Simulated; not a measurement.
# Zn_Al in AlN (F-43m), charge +1

Aim: the structure, spin and electronic states of Zn_Al in AlN (F-43m) with charge +1. The model is a cell of 54 host atoms with 1 Al taken out and 1 Zn put in.

Method: plane-wave PAW DFT, r2SCAN; relaxation and single points of a defect supercell at fixed charge in a uniform background.

## Step 1: Set-up

The cell holds 54 atoms: 26 Al, 27 N and 1 Zn. Its edges and angles: a = 9.269 Å, b = 9.269 Å, c = 9.269 Å, α = 60.0°, β = 60.0°, γ = 60.0°. It derives from AlN (space group F-43m). Nearest the centre at fractional (0.333, 0.667, 0.667): Zn35 at 0.00 Å, N34 at 1.89 Å, N18 at 1.89 Å, N30 at 1.89 Å, N36 at 1.89 Å, Al23 at 3.09 Å, Al31 at 3.09 Å, Al21 at 3.09 Å. The cell carries charge +1.

Coordinates:

```xyz
54
Lattice="0.0000 6.5542 6.5542 6.5542 0.0000 6.5542 6.5542 6.5542 0.0000" Properties=species:S:1:pos:R:3 pbc="T T T"
Al    0.0000    0.0000    0.0000
N     1.0924    1.0924    1.0924
Al    2.1847    2.1847    0.0000
N     3.2771    3.2771    1.0924
Al    4.3695    4.3695    0.0000
N     5.4618    5.4618    1.0924
Al    2.1847    0.0000    2.1847
N     3.2771    1.0924    3.2771
Al    4.3695    2.1847    2.1847
N     5.4618    3.2771    3.2771
Al    6.5542    4.3695    2.1847
N     7.6466    5.4618    3.2771
Al    4.3695    0.0000    4.3695
N     5.4618    1.0924    5.4618
Al    6.5542    2.1847    4.3695
N     7.6466    3.2771    5.4618
Al    8.7389    4.3695    4.3695
N     9.8313    5.4618    5.4618
Al    0.0000    2.1847    2.1847
N     1.0924    3.2771    3.2771
Al    2.1847    4.3695    2.1847
N     3.2771    5.4618    3.2771
Al    4.3695    6.5542    2.1847
N     5.4618    7.6466    3.2771
Al    2.1847    2.1847    4.3695
N     3.2771    3.2771    5.4618
Al    4.3695    4.3695    4.3695
N     5.4618    5.4618    5.4618
Al    6.5542    6.5542    4.3695
N     7.6466    7.6466    5.4618
Al    4.3695    2.1847    6.5542
N     5.4618    3.2771    7.6466
Al    6.5542    4.3695    6.5542
N     7.6466    5.4618    7.6466
Zn    8.7389    6.5542    6.5542
N     9.8313    7.6466    7.6466
Al    0.0000    4.3695    4.3695
N     1.0924    5.4618    5.4618
Al    2.1847    6.5542    4.3695
N     3.2771    7.6466    5.4618
Al    4.3695    8.7389    4.3695
N     5.4618    9.8313    5.4618
Al    2.1847    4.3695    6.5542
N     3.2771    5.4618    7.6466
Al    4.3695    6.5542    6.5542
N     5.4618    7.6466    7.6466
Al    6.5542    8.7389    6.5542
N     7.6466    9.8313    7.6466
Al    4.3695    4.3695    8.7389
N     5.4618    5.4618    9.8313
Al    6.5542    6.5542    8.7389
N     7.6466    7.6466    9.8313
Al    8.7389    8.7389    8.7389
N     9.8313    9.8313    9.8313
```

Screening for the image-charge correction: ε∞ = 4.64, ε0 = 8.51, computed on the host (DFPT, PBEsol, on the r2SCAN cell), and a cell off the functional's own equilibrium shifts the ionic part.

The cell's shortest repeat is 9.3 Å.

## Step 2: Relaxation, r2SCAN

Each atom starts 0.05 Å or so off its site in a random direction: a symmetric start keeps its symmetry, and would miss off-centre moves and Jahn–Teller distortions. Forces are taken at one point at (¼, ¼, ¼). The cell holds 1 electron fewer than the neutral one, with a uniform background that keeps it neutral on the whole.

qp1.relax/input.yaml reads:

```yaml
crystal:
  lattice:
    - [0.0, 6.55418986, 6.55418986]
    - [6.55418986, 0.0, 6.55418986]
    - [6.55418986, 6.55418986, 0.0]
  atoms:
    - { symbol: Al, position: [0.0, 0.0, 0.0] }
    - { symbol: "N", position: [0.08333333, 0.08333333, 0.08333333] }
    - { symbol: Al, position: [0.0, 0.0, 0.33333333] }
    - { symbol: "N", position: [0.08333333, 0.08333333, 0.41666667] }
    - { symbol: Al, position: [0.0, 0.0, 0.66666667] }
    - { symbol: "N", position: [0.08333333, 0.08333333, 0.75] }
    - { symbol: Al, position: [0.0, 0.33333333, 0.0] }
    - { symbol: "N", position: [0.08333333, 0.41666667, 0.08333333] }
    - { symbol: Al, position: [0.0, 0.33333333, 0.33333333] }
    - { symbol: "N", position: [0.08333333, 0.41666667, 0.41666667] }
    - { symbol: Al, position: [0.0, 0.33333333, 0.66666667] }
    - { symbol: "N", position: [0.08333333, 0.41666667, 0.75] }
    - { symbol: Al, position: [0.0, 0.66666667, 0.0] }
    - { symbol: "N", position: [0.08333333, 0.75, 0.08333333] }
    - { symbol: Al, position: [0.0, 0.66666667, 0.33333333] }
    - { symbol: "N", position: [0.08333333, 0.75, 0.41666667] }
    - { symbol: Al, position: [0.0, 0.66666667, 0.66666667] }
    - { symbol: "N", position: [0.08333333, 0.75, 0.75] }
    - { symbol: Al, position: [0.33333333, 0.0, 0.0] }
    - { symbol: "N", position: [0.41666667, 0.08333333, 0.08333333] }
    - { symbol: Al, position: [0.33333333, 0.0, 0.33333333] }
    - { symbol: "N", position: [0.41666667, 0.08333333, 0.41666667] }
    - { symbol: Al, position: [0.33333333, 0.0, 0.66666667] }
    - { symbol: "N", position: [0.41666667, 0.08333333, 0.75] }
    - { symbol: Al, position: [0.33333333, 0.33333333, 0.0] }
    - { symbol: "N", position: [0.41666667, 0.41666667, 0.08333333] }
    - { symbol: Al, position: [0.33333333, 0.33333333, 0.33333333] }
    - { symbol: "N", position: [0.41666667, 0.41666667, 0.41666667] }
    - { symbol: Al, position: [0.33333333, 0.33333333, 0.66666667] }
    - { symbol: "N", position: [0.41666667, 0.41666667, 0.75] }
    - { symbol: Al, position: [0.33333333, 0.66666667, 0.0] }
    - { symbol: "N", position: [0.41666667, 0.75, 0.08333333] }
    - { symbol: Al, position: [0.33333333, 0.66666667, 0.33333333] }
    - { symbol: "N", position: [0.41666667, 0.75, 0.41666667] }
    - { symbol: Zn, position: [0.33333333, 0.66666667, 0.66666667] }
    - { symbol: "N", position: [0.41666667, 0.75, 0.75] }
    - { symbol: Al, position: [0.66666667, 0.0, 0.0] }
    - { symbol: "N", position: [0.75, 0.08333333, 0.08333333] }
    - { symbol: Al, position: [0.66666667, 0.0, 0.33333333] }
    - { symbol: "N", position: [0.75, 0.08333333, 0.41666667] }
    - { symbol: Al, position: [0.66666667, 0.0, 0.66666667] }
    - { symbol: "N", position: [0.75, 0.08333333, 0.75] }
    - { symbol: Al, position: [0.66666667, 0.33333333, 0.0] }
    - { symbol: "N", position: [0.75, 0.41666667, 0.08333333] }
    - { symbol: Al, position: [0.66666667, 0.33333333, 0.33333333] }
    - { symbol: "N", position: [0.75, 0.41666667, 0.41666667] }
    - { symbol: Al, position: [0.66666667, 0.33333333, 0.66666667] }
    - { symbol: "N", position: [0.75, 0.41666667, 0.75] }
    - { symbol: Al, position: [0.66666667, 0.66666667, 0.0] }
    - { symbol: "N", position: [0.75, 0.75, 0.08333333] }
    - { symbol: Al, position: [0.66666667, 0.66666667, 0.33333333] }
    - { symbol: "N", position: [0.75, 0.75, 0.41666667] }
    - { symbol: Al, position: [0.66666667, 0.66666667, 0.66666667] }
    - { symbol: "N", position: [0.75, 0.75, 0.75] }
  host:
    repeats: [3, 3, 3]
    atoms:
      - { symbol: Al, position: [0.0, 0.0, 0.0] }
      - { symbol: "N", position: [0.25, 0.25, 0.25] }
total_charge: 1
basis:
  ecutwfc: 500
  xc_grid: 2
hamiltonian:
  xc: r2scan
  pseudopotentials: { kind: paw, paw: { folder: soft_1 } }
kpoints:
  mp_grid: { grid: [1, 1, 1], shift: [0.25, 0.25, 0.25] }
scf:
  occupations: { method: fixed }
  max_iter: 100
output:
  forces: true
  charged_corrections:
    epsilon: 4.64
    static_epsilon: 8.51
    defect_position: [0.333333, 0.666667, 0.666667]
relax:
  f_tol: 0.02
  max_steps: 80
  random_displacement: { amplitude: 0.05, seed: 405 }
checkpoint:
  write: "../qp1.relax.run"
  compress: false
  write_wavefunctions: true
  write_every: 100000
```

Started as:

```console
dft run input.yaml --threads 4 --pin off --max-ram 7536MiB --backend cpu --events-out ev --progress --plain --runs-dir out
```

Numbers of over 12 decimals in the logs are rounded to 6 here.

Output:

```text
[... repeated set-up lines and file paths are left out, and long positions are rounded to six places ...]
Engine: dft, aarch64-unknown-linux-gnu
Pseudopotentials: kind: paw
Pseudopotential: Al, paw, valence charge 3, recommended cutoff 500 eV (meta_gga), soft_1/Al.paw
Pseudopotential: N, paw, valence charge 5, recommended cutoff 500 eV (meta_gga), soft_1/N.paw
Pseudopotential: Zn, paw, valence charge 12, recommended cutoff 500 eV (meta_gga), soft_1/Zn.paw
Functional definition: r2SCAN
  parameter k0 = 0.174
  parameter k1 = 0.065
  parameter a1 = 4.9479
  exchange = r2scan_x(k0 = k0, k1 = k1, a1 = a1)
  correlation = r2scan_c
Crystal: 54 atoms, lattice volume = 563.102 Å³
Basis set: ecut = 500 eV, 14331 PW (Γ), exchange–correlation on 144×144×144 points (8 copies of the dense FFT grid, shifted against one another)
Bands: 166, of which v1, the nominal top of the filled ones, is band 112 counted from 1 (111 counted from 0)
Symmetry: 1 space group operations
k-points: 1
Non-local potential: Al, projectors of the file, l = 0: 2, l = 1: 2, l = 2: 1
Non-local potential: N, projectors of the file, l = 0: 2, l = 1: 2, l = 2: 1
Non-local potential: Zn, projectors of the file, l = 0: 2, l = 1: 2, l = 2: 3, l = 3: 1
PAW form: soft (Blöchl's): semilocal exchange-correlation on the pseudo side does not see the compensation charge
PAW frozen core: Al, regenerated for the run's functional (the file was generated under x = pbe(κ = 0.804, μ = 0.219515), c = pbe(β = 0.066725))
PAW frozen core: N, regenerated for the run's functional (the file was generated under x = pbe(κ = 0.804, μ = 0.219515), c = pbe(β = 0.066725))
PAW frozen core: Zn, regenerated for the run's functional (the file was generated under x = pbe(κ = 0.804, μ = 0.219515), c = pbe(β = 0.066725))
PAW one-centre angular grid: Al, 302 points (default); XC on 160 Gauss nodes
PAW one-centre angular grid: N, 302 points (default); XC on 160 Gauss nodes
PAW one-centre angular grid: Zn, 590 points (default); XC on 160 Gauss nodes
Initial density: superposition of atomic densities (chi_scale 0.1, normalization cell, long waves kept (reshape's long-wave potential 0.24 eV rms))
Initial wavefunctions: pseudopotential atomic-orbital guess
Functional: x = r2scan, c = r2scan; τ floored in thin density (d = 2e-4 eV/Å³)
SCF iter   1: F=—  HF=-27881.229351 eV  |F-HF|=—  |Δ(HF+E_count)|=         —  Δρ=1.40e-1  dr2=1.32e2  dr2_τ=1.44e1  ethr=3.10e-3  ⟨swp⟩=5.0  Hψ=539  notcnv=0  defer=52
preconditioner: auto → Resta (q_TF=auto, 2.340 Å⁻¹)  ε∞=3.3  [insulator: Δε(μ)=0.065 eV  Ē_g=15.301 eV  n_scr=112 (ndim 8)  ℏωp=23.4 eV  f_vac=0.000  ε∞_Penn≈3.3]
SCF iter   2: F=—  HF=-27848.986355 eV  |F-HF|=—  |Δ(HF+E_count)|=    3.22e1  Δρ=5.18e-2  dr2=1.26e1  dr2_τ=2.91e0  ethr=3.10e-3  ⟨swp⟩=3.0  Hψ=296  notcnv=0  defer=49
SCF iter   3: F=—  HF=-27852.067679 eV  |F-HF|=—  |Δ(HF+E_count)|=    3.08e0  Δρ=3.91e-2  dr2=9.31e0  dr2_τ=8.08e-1  ethr=3.10e-3  ⟨swp⟩=3.0  Hψ=267  notcnv=0  defer=49
SCF iter   4: F=—  HF=-27851.429216 eV  |F-HF|=—  |Δ(HF+E_count)|=   6.38e-1  Δρ=2.26e-2  dr2=2.96e0  dr2_τ=2.63e-1  ethr=3.10e-3  ⟨swp⟩=3.0  Hψ=265  notcnv=0  defer=49
SCF iter   5: F=—  HF=-27851.409200 eV  |F-HF|=—  |Δ(HF+E_count)|=   2.00e-2  Δρ=1.98e-2  dr2=2.01e0  dr2_τ=8.61e-2  ethr=1.32e-3  ⟨swp⟩=2.0  Hψ=178  notcnv=0  defer=51
SCF iter   6: F=—  HF=-27851.364280 eV  |F-HF|=—  |Δ(HF+E_count)|=   4.49e-2  Δρ=1.34e-2  dr2=1.05e0  dr2_τ=6.79e-2  ethr=8.98e-4  ⟨swp⟩=2.0  Hψ=261  notcnv=0  defer=52
SCF iter   7: F=—  HF=-27851.293952 eV  |F-HF|=—  |Δ(HF+E_count)|=   7.03e-2  Δρ=8.88e-3  dr2=3.22e-1  dr2_τ=4.04e-3  ethr=4.69e-4  ⟨swp⟩=2.0  Hψ=118  notcnv=0  defer=49
SCF iter   8: F=—  HF=-27851.358770 eV  |F-HF|=—  |Δ(HF+E_count)|=   6.48e-2  Δρ=1.61e-2  dr2=1.36e0  dr2_τ=5.42e-2  ethr=1.44e-4  ⟨swp⟩=2.0  Hψ=176  notcnv=0  defer=52  recentre
SCF iter   9: F=—  HF=-27851.285704 eV  |F-HF|=—  |Δ(HF+E_count)|=   7.31e-2  Δρ=7.62e-3  dr2=2.86e-1  dr2_τ=6.15e-3  ethr=1.44e-4  ⟨swp⟩=2.0  Hψ=204  notcnv=0  defer=52
SCF iter  10: F=—  HF=-27851.289151 eV  |F-HF|=—  |Δ(HF+E_count)|=   3.45e-3  Δρ=1.26e-2  dr2=8.02e-1  dr2_τ=3.22e-2  ethr=1.28e-4  ⟨swp⟩=1.0  Hψ=117  notcnv=0  defer=52  recentre
SCF iter  11: F=—  HF=-27851.285168 eV  |F-HF|=—  |Δ(HF+E_count)|=   3.98e-3  Δρ=9.97e-3  dr2=5.65e-1  dr2_τ=1.44e-2  ethr=1.28e-4  ⟨swp⟩=1.0  Hψ=117  notcnv=0  defer=49
SCF iter  12: F=—  HF=-27851.297580 eV  |F-HF|=—  |Δ(HF+E_count)|=   1.24e-2  Δρ=8.52e-3  dr2=3.03e-1  dr2_τ=1.07e-2  ethr=1.28e-4  ⟨swp⟩=2.0  Hψ=118  notcnv=0  defer=49
SCF iter  13: F=—  HF=-27851.283507 eV  |F-HF|=—  |Δ(HF+E_count)|=   1.41e-2  Δρ=7.18e-3  dr2=2.24e-1  dr2_τ=5.41e-3  ethr=1.28e-4  ⟨swp⟩=1.0  Hψ=117  notcnv=0  defer=49
SCF iter  14: F=—  HF=-27851.278330 eV  |F-HF|=—  |Δ(HF+E_count)|=   5.18e-3  Δρ=6.55e-3  dr2=1.87e-1  dr2_τ=5.21e-3  ethr=9.98e-5  ⟨swp⟩=1.0  Hψ=174  notcnv=0  defer=49
SCF iter  15: F=—  HF=-27851.285495 eV  |F-HF|=—  |Δ(HF+E_count)|=   7.17e-3  Δρ=7.43e-3  dr2=2.39e-1  dr2_τ=7.29e-3  ethr=8.35e-5  ⟨swp⟩=1.0  Hψ=117  notcnv=0  defer=49
SCF iter  16: F=—  HF=-27851.276165 eV  |F-HF|=—  |Δ(HF+E_count)|=   9.33e-3  Δρ=5.88e-3  dr2=1.49e-1  dr2_τ=4.52e-3  ethr=8.35e-5  ⟨swp⟩=1.0  Hψ=117  notcnv=0  defer=49
[...]
relax step   4: F+E_penalty+E_count = -27852.87410051 eV  Δ(F+E_penalty+E_count) = -1.345e-2 eV  max|allowed force component| = 1.179e-1 eV/Å  Δτ_max = 0.0175 Å  (33 SCF iters, dr2 threshold 3.80e-6 eV, accepted)
relax step   5: F+E_penalty+E_count = -27852.87636346 eV  Δ(F+E_penalty+E_count) = -2.263e-3 eV  max|allowed force component| = 3.685e-2 eV/Å  Δτ_max = 0.0074 Å  (30 SCF iters, dr2 threshold 8.68e-7 eV, accepted)
relax step   6: F+E_penalty+E_count = -27852.87682523 eV  Δ(F+E_penalty+E_count) = -4.618e-4 eV  max|allowed force component| = 2.017e-2 eV/Å  Δτ_max = 0.0033 Å  (39 SCF iters, accepted)
relax step   7: F+E_penalty+E_count = -27852.87668680 eV  Δ(F+E_penalty+E_count) = +1.384e-4 eV  max|allowed force component| = 3.267e-2 eV/Å  Δτ_max = 0.0051 Å  (30 SCF iters, rejected (line search))
[...]
relax step   8: F+E_penalty+E_count = -27852.87697331 eV  Δ(F+E_penalty+E_count) = -1.481e-4 eV  max|allowed force component| = 5.709e-3 eV/Å  Δτ_max = 0.0025 Å  (29 SCF iters, accepted)
NSCF: frozen V_eff on 1 k-points
the band table was solved once a step of the walk had ended and its energy, with any forces and stress, was formed, with the checks that follow a solve (957 applications of the Hamiltonian). They found nothing against the state; [...]
iter 1 solved again at ethr=3.36e-11 eV; its pass at ethr=3.10e-3 eV (dr2=7.53e-8 eV) is discarded
SCF iter   1: F=—  HF=-27852.876973 eV  |F-HF|=—  |Δ(HF+E_count)|=         —  Δρ=2.34e-6  dr2=3.58e-8  dr2_τ=2.31e-9  ethr=3.36e-11  ⟨swp⟩=1.0  Hψ=461  notcnv=0
SCF iter   2: F=—  HF=-27852.876974 eV  |F-HF|=—  |Δ(HF+E_count)|=   1.04e-6  Δρ=3.60e-4  dr2=8.43e-4  dr2_τ=2.64e-5  ethr=1.60e-11  ⟨swp⟩=3.0  Hψ=392  notcnv=0  recentre
SCF iter   3: F=-27852.876973 eV  HF=-27852.876973 eV  |F-HF|=2.47e-9  |Δ(HF+E_count)|=   1.04e-6  Δρ=6.97e-7  dr2=3.10e-9  dr2_τ=9.45e-11  ethr=1.60e-11  ⟨swp⟩=2.0  Hψ=408  notcnv=0
SCF 9 converged in 3 iterations: F = -27852.876973 eV  dr2 = 3.10e-9
NSCF: frozen V_eff on 1 k-points
the band table was solved once a step of the walk had ended and its energy, with any forces and stress, was formed, with the checks that follow a solve (660 applications of the Hamiltonian). They found nothing against the state; [...]
SCF converged after 3 iterations
Free energy (F): -27852.876973 eV
Harris-Foulkes:  -27852.876973 eV  (|F-HF|=2.47e-9)
Internal energy: -27852.876973 eV  (E = F + TS)
E sigma→0 (E₀):  -27852.876973 eV
Fermi energy:    6.928397 eV
--- Per-component energies (eV) ---
  E_band       = 330.844298
  E_kinetic    = 4366.762106
  E_local      = -8093.563185  (includes V_loc(G=0)·N_el)
  E_nonlocal   = 1991.218253
  E_hartree    = 3085.571324
  E_xc         = -2620.885621
  E_vxc        = -3183.156748  (∫ρ·V_xc dr)
  E_paw        = -17772.288340  (= ΣΔE_a)
  E_vpaw       = -1091.765000  (= ΣTr[D̂ρ^β])
  E_aug_tail   = -0.000101  (compensation charges beyond the density's cutoff)
  E_vtau       = 170.206294  (kinetic-family band-sum trace: ∫τ·v_τ [+ j·A + Jᵃ·Aᵃ] dr)
  E_ewald      = -8807.147733
  E_core_change = -2.543677  (= ΣΔE_core)
  E_smearing   = -0.000000  (= −TS)
  E_closure    = -0.000000  (closes the sum)
  E_deformation_potential = 17.172959  (in the stress; not in F)
  Σ components = -27852.876973   (vs F -27852.876973, Δ=0.00e0)
--- Forces (eV/Å), atoms counted from 1 ---
  atom   1  Al     0.00072291    -0.00102104    -0.00059083
  atom   2  N      0.00075882    -0.00007979     0.00091432
  [... 2 atoms left out ...]
  atom   5  Al     0.00263729    -0.00035446    -0.00359627
  [... 12 atoms left out ...]
  atom  18  N     -0.00555107     0.00346147     0.00446740
  [... 4 atoms left out ...]
  atom  23  Al     0.00079587    -0.00125249    -0.00246597
  [... 1 atom left out ...]
  atom  25  Al     0.00284361     0.00014559    -0.00008265
  [... 4 atoms left out ...]
  atom  30  N     -0.00139205     0.00036751     0.00270418
  atom  31  Al     0.00103089    -0.00259575    -0.00108976
  [... 2 atoms left out ...]
  atom  34  N     -0.00282368     0.00112892     0.00161947
  atom  35  Zn     0.00260459    -0.00436776    -0.00461072
  atom  36  N     -0.00154922     0.00326781     0.00320937
  [... 16 atoms left out ...]
  atom  53  Al     0.00121702    -0.00068981    -0.00070471
  [... 1 atom left out ...]
  max |Σ_I F_I| component: 2.25e-2 eV/Å
--- Charged-cell corrections in eV (Makov–Payne, q = +1.000 e, ε = 8.510) ---
  F (periodic)     = -27852.876973  (uncorrected; the corrections below are reported, never added to it)
  E_corr1          = +0.295917  (monopole, q²α_M/2εL)
  F Makov-Payne    = -27852.581057  (F + E_corr1; no measured alignment; for a localised charge, not one spread in a band: unchecked)
  no potential alignment in this run, which stands beside a crystal: run the host's input off dft write-host-input, and read the two finished runs by dft place-levels (neither reads a slab, a wire or a sheet, whose cell leaves a vacuum)
--- Band table (eV) ---
  k-point 0: bands = ["-8.8776", "-8.1421", "-7.7583", "-7.7567", [... 158 left out ...] "18.0220", "18.0265", "18.0332", "18.7464"]
--- Relaxed structure (8 steps of the walk, 7 accepted, 0 SCFs on fresh bases) ---
  F+E_penalty+E_count = -27852.87697331 eV   max|allowed force component| = 5.709e-3 eV/Å
  atoms:
    - { symbol: Al, position: [5.483832767110393e-5, -0.000738, 0.001465] }
    - { symbol: N, position: [0.083788, 0.082595, 0.084698] }
    [... 2 atoms left out ...]
    - { symbol: Al, position: [0.001312, 0.001802, 0.665947] }
    [... 12 atoms left out ...]
    - { symbol: N, position: [0.068318, 0.752612, 0.755920] }
    [... 4 atoms left out ...]
    - { symbol: Al, position: [0.333694, 0.000215, 0.667325] }
    [... 1 atom left out ...]
    - { symbol: Al, position: [0.331681, 0.333575, 0.003738] }
    [... 4 atoms left out ...]
    - { symbol: N, position: [0.421397, 0.400875, 0.754595] }
    - { symbol: Al, position: [0.333004, 0.666019, 0.002209] }
    [... 2 atoms left out ...]
    - { symbol: N, position: [0.420095, 0.753881, 0.402930] }
    - { symbol: Zn, position: [0.334838, 0.667125, 0.669105] }
    - { symbol: N, position: [0.420276, 0.752766, 0.754767] }
    [... 16 atoms left out ...]
    - { symbol: Al, position: [0.667766, 0.665419, 0.668038] }
    [... 1 atom left out ...]
```

The job ended after 2.9 min (4 threads of Arm Neoverse V1, shared host; peak memory 1.2 GiB).

Step by step:

```tsv
step	energy less that of the first step (eV)	largest force component (eV/Å)
1	0.0000	1.8469
2	-1.0828	1.1331
3	-1.5866	0.2466
4	-1.6000	0.1179
5	-1.6023	0.0368
6	-1.6028	0.0202
7	-1.6026	0.0327
8	-1.6029	0.0057
```

Relaxation step 7 was tried and not accepted.

The atoms that moved most (Å, from the sites as typed, ahead of the random displacement, the mean shift of all atoms taken out):

```tsv
atom	dx	dy	dz	length
N18	0.054	-0.068	-0.076	0.116
N30	-0.075	0.053	-0.068	0.114
N34	-0.066	-0.076	0.053	0.114
N36	0.047	0.047	0.047	0.081
Al17	-0.021	-0.016	-0.021	0.034
Al29	-0.021	-0.021	-0.016	0.033
Al33	-0.016	-0.021	-0.020	0.033
Zn35	0.017	0.018	0.018	0.030
```

The largest force component ends at 0.0057 eV/Å, within the tolerance of 0.02 eV/Å. The energy fell by 1.60 eV, counted from the randomly displaced start.

Neighbours of Zn35 at the end:

```tsv
atom	distance (Å)
N36	1.943
N34	2.015
N30	2.015
N18	2.018
Al53	3.073
Al23	3.074
Al31	3.074
Al51	3.096
Al25	3.097
Al5	3.097
Al47	3.103
Al21	3.105
Al13	3.105
Al29	3.140
Al33	3.141
Al17	3.141
```

(Continued in part 2 of 2.)

[Logs are printed without paths, hosts, clocks, repeated set-up lines and the standing remarks that a program may print on its own settings, such as how far it seeks lower states.]

[Hosts, paths, dates, database ids (printed as entryN), source tags and the programs' standing remarks are cut or masked in the printed files.]

[A defect's name tells the site on which it was built; relaxed atoms can leave that site.]

[For some hosts the program warned that the k-mesh of the response run may be too coarse for force constants and the static dielectric constant; such warnings are not shown here.]
